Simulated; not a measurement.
# Magnetic state of MnFeGe from several starts, part 2 of 2

Aim: find out whether MnFeGe carries moments, and which collinear order costs least.

Plane-wave spin-polarised DFT; first run at PBEsol; each input names its own settings.

So far, largest site moment (μB): step 2 (start 1: ferro ++++) 2.34; step 3 (order 2, typed as antiferro +−+−) 2.64; step 4 (start 3: antiferro q=(0,1/2,0) +−−++−+−) 2.58.

## Step 5: Start 4: antiferro q=(0,1/2,0) +−−++−−+

Level of this step: PBEsol; plane-wave spin-polarised DFT, collinear, default PAW files, self-consistent single point.

The density is converged from the given moments; the state reached depends on that start.

This order needs a doubled cell of 12 atoms.

Input file input.yaml:

```yaml
crystal:
  lattice:
    - [4.1007940954, 0.0, 0.0]
    - [-4.1007940954, 7.1027837246, 0.0]
    - [0.0, 0.0, 5.046899]
  atoms:
    - { symbol: Mn, position: [0.0, 0.0, 0.0], spin: 3.5 }
    - { symbol: Mn, position: [0.0, 0.5, 0.0], spin: -3.5 }
    - { symbol: Mn, position: [0.0, 0.0, 0.5], spin: -3.5 }
    - { symbol: Mn, position: [0.0, 0.5, 0.5], spin: 3.5 }
    - { symbol: Fe, position: [0.33333333, 0.333333335, 0.75], spin: 2.8 }
    - { symbol: Fe, position: [0.33333333, 0.833333335, 0.75], spin: -2.8 }
    - { symbol: Fe, position: [0.66666667, 0.166666665, 0.25], spin: -2.8 }
    - { symbol: Fe, position: [0.66666667, 0.666666665, 0.25], spin: 2.8 }
    - { symbol: Ge, position: [0.33333333, 0.333333335, 0.25] }
    - { symbol: Ge, position: [0.33333333, 0.833333335, 0.25] }
    - { symbol: Ge, position: [0.66666667, 0.166666665, 0.75] }
    - { symbol: Ge, position: [0.66666667, 0.666666665, 0.75] }
magnetization:
  spin_polarized: true
kpoints:
  mp_grid: { grid: [10, 5, 8] }
hamiltonian:
  xc: pbesol
scf:
  occupations: { method: fermi_dirac, width: 0.1 }
  lower_state_search: "off"
checkpoint:
  write: ground.run
  compress: false
  write_wavefunctions: false
  write_every: 100000
```

Launch:

```bash
$ dft run input.yaml --threads 4 --pin off --max-ram 8192MiB --backend cpu --events-out ev --progress --plain --runs-dir out
```

Numbers of over 12 decimals in the logs are rounded to 6 here.

Log:

```text
[...]
Crystal: 12 atoms, lattice volume = 147.001 Å³
Basis set: ecut = 420 eV, 2855 PW (Γ)
Bands: 124, of which v1, the nominal top of the filled ones, is band 90 counted from 1 (89 counted from 0)
Symmetry: 4 space group operations
[...]
k-points: 126 of 400
[...]
Starting moments: Σ|m| = 25.2 μB on 8 of 12 sites
[...]
Free energy (F): -50285.786764 eV
[...]
Internal energy: -50285.419256 eV  (E = F + TS)
E sigma→0 (E₀):  -50285.603010 eV
Entropy (-TS):   -0.367508 eV (-30.626 meV/atom)
Fermi energy:    17.742673 eV
[...]
[key lines of the parts left out:]
SCF converged after 25 iterations
Magnetization: 0.0000 μB (90.0000 up, 90.0000 down)
```

The job ended after 70 s (4 threads of Arm Neoverse V2, shared host; peak memory 2.6 GiB).

The run ends antiferromagnetic, with moments up to 2.58 μB; some typed moments fell under 0.15 μB, 7.95 meV an atom above the first run in free energy.

## Step 6: Order 5, typed as antiferro q=(0,0,1/2) +−+−+−+−

This order needs a doubled cell of 12 atoms.

This run holds the same structure in another cell (b 8.202 → 4.101 Å, c 5.047 → 10.094 Å).

input.yaml, the sections that differ from step 5:

```yaml
crystal:
  lattice:
    - [4.1007940954, 0.0, 0.0]
    - [-2.0503970477, 3.5513918623, 0.0]
    - [0.0, 0.0, 10.093798]
  atoms:
    - { symbol: Mn, position: [0.0, 0.0, 0.0], spin: 3.5 }
    - { symbol: Mn, position: [0.0, 0.0, 0.5], spin: -3.5 }
    - { symbol: Mn, position: [0.0, 0.0, 0.25], spin: 3.5 }
    - { symbol: Mn, position: [0.0, 0.0, 0.75], spin: -3.5 }
    - { symbol: Fe, position: [0.33333333, 0.66666667, 0.375], spin: 2.8 }
    - { symbol: Fe, position: [0.33333333, 0.66666667, 0.875], spin: -2.8 }
    - { symbol: Fe, position: [0.66666667, 0.33333333, 0.125], spin: 2.8 }
    - { symbol: Fe, position: [0.66666667, 0.33333333, 0.625], spin: -2.8 }
    - { symbol: Ge, position: [0.33333333, 0.66666667, 0.125] }
    - { symbol: Ge, position: [0.33333333, 0.66666667, 0.625] }
    - { symbol: Ge, position: [0.66666667, 0.33333333, 0.375] }
    - { symbol: Ge, position: [0.66666667, 0.33333333, 0.875] }
kpoints:
  mp_grid: { grid: [10, 10, 4] }
# magnetization, hamiltonian, scf, checkpoint: as in step 5
```

Log:

```text
[...]
Crystal: 12 atoms, lattice volume = 147.001 Å³
Basis set: ecut = 420 eV, 2853 PW (Γ)
Bands: 124, of which v1, the nominal top of the filled ones, is band 90 counted from 1 (89 counted from 0)
Symmetry: 6 space group operations
[...]
k-points: 50 of 400 (time reversal used)
[...]
Starting moments: Σ|m| = 25.2 μB on 8 of 12 sites
[...]
Free energy (F): -50285.871675 eV
[...]
Internal energy: -50285.537659 eV  (E = F + TS)
E sigma→0 (E₀):  -50285.704667 eV
Entropy (-TS):   -0.334016 eV (-27.835 meV/atom)
Fermi energy:    17.669726 eV
[...]
[key lines of the parts left out:]
SCF converged after 36 iterations
Magnetization: 0.0000 μB (90.0000 up, 90.0000 down)
```

The job ended after 78 s (4 threads; peak memory 1.4 GiB).

The run ends antiferromagnetic, with moments up to 2.62 μB; some typed moments turned over, 0.873 meV an atom above the first run in free energy.

## Step 7: Start 6: antiferro q=(0,0,1/2) +−+−+−−+

The cell is doubled to 12 atoms to hold this order.

Changes to input.yaml since step 6:

```diff
@@ -12,4 +12,4 @@
     - { symbol: Fe, position: [0.33333333, 0.66666667, 0.875], spin: -2.8 }
-    - { symbol: Fe, position: [0.66666667, 0.33333333, 0.125], spin: 2.8 }
-    - { symbol: Fe, position: [0.66666667, 0.33333333, 0.625], spin: -2.8 }
+    - { symbol: Fe, position: [0.66666667, 0.33333333, 0.125], spin: -2.8 }
+    - { symbol: Fe, position: [0.66666667, 0.33333333, 0.625], spin: 2.8 }
     - { symbol: Ge, position: [0.33333333, 0.66666667, 0.125] }
```

Log:

```text
[...]
Crystal: 12 atoms, lattice volume = 147.001 Å³
Basis set: ecut = 420 eV, 2853 PW (Γ)
Bands: 124, of which v1, the nominal top of the filled ones, is band 90 counted from 1 (89 counted from 0)
Symmetry: 6 space group operations
[...]
k-points: 50 of 400 (time reversal used)
[...]
Starting moments: Σ|m| = 25.2 μB on 8 of 12 sites
[...]
Free energy (F): -50285.871675 eV
[...]
Internal energy: -50285.537646 eV  (E = F + TS)
E sigma→0 (E₀):  -50285.704660 eV
Entropy (-TS):   -0.334029 eV (-27.836 meV/atom)
Fermi energy:    17.669724 eV
[...]
[key lines of the parts left out:]
SCF converged after 38 iterations
Magnetization: 0.0000 μB (90.0000 up, 90.0000 down)
```

The job ended after 76 s (4 threads; peak memory 1.4 GiB).

The run ends antiferromagnetic, with moments up to 2.62 μB; some typed moments fell under 0.15 μB, 0.873 meV an atom above the first run in free energy.

## Step 8: Ranking

Lowest of the starts tried; no proof of the ground state; «order kept» is no where a typed moment turned over or fell under 0.15 μB. Ranking, by row:

```tsv
typed order	final state	order kept	energy over the lowest (meV an atom)	energy (meV a magnetic atom)	largest moment (μB)	net moment (μB a cell)	atoms
ferro ++++	ferromagnetic	yes	0	0	2.336	5.769	6
antiferro q=(0,0,1/2) +-+-+--+	antiferromagnetic	no	0.873	1.31	2.617	0	12
antiferro q=(0,0,1/2) +-+-+-+-	antiferromagnetic	no	0.873	1.31	2.617	0	12
antiferro +-+-	antiferromagnetic	no	7.935	11.9	2.636	0	6
antiferro q=(0,1/2,0) +--++-+-	antiferromagnetic	no	7.949	11.92	2.584	0	12
antiferro q=(0,1/2,0) +--++--+	antiferromagnetic	no	7.949	11.92	2.585	0	12
```

## Step 9: Summary of results

| Item | Value |
| --- | --- |
| lowest state found | ferromagnetic (typed ferro ++++) |
| largest site moment in that state | 2.34 μB |
| net moment a cell in that state | 5.77 μB |
| next state | antiferromagnetic, 1.31 meV a magnetic atom higher |

What this shows: Of the runs that finished, the ferromagnetic state from the start «ferro ++++» lies lowest, with moments up to 2.34 μB, 1.3 meV a magnetic atom below the next, an antiferromagnetic state. The two lowest states lie so close that the mesh, the functional or spin–orbit coupling could swap them. 5 of 6 starts lost or turned typed moments, so their energies belong to the state reached, not the one typed. A coupling run on the lowest state with moments reads a negative rotation (-222 meV a cell at q = (0.00, 0.00, 0.25) of its cell, a point of a coarse mesh), so another order, collinear or not, may lie lower; for orders in the ranking the self-consistent energies outweigh this reading. These are free energies at a smearing of 0.1 eV.

**Limits.** Only free energies at a smearing of 0.1 eV are compared; with states at the Fermi level the differences shift at zero width. Only the starts of this study were tried, which is no proof of the ground state: further patterns and wavevectors are not in the ranking. The cell is a computed entry of a database, at its computed volume; whether it is the phase that this substance takes at low temperature was not checked, so the results belong to this structure alone. The program's own search for lower states was off in the run that this rests on.

[Logs and program files are shortened in this print: banners, set-up blocks, solver, clock and traceback lines can be left out without a mark of their own.]

[Logs are printed without paths, hosts, clocks, repeated set-up lines and the standing remarks that a program may print on its own settings, such as how far it seeks lower states.]

[Hosts, paths, dates, database ids (printed as entryN), source tags and the programs' standing remarks are cut or masked in the printed files.]

[Where a cell is said to come from a database of computed structures, the database is the Materials Project.]
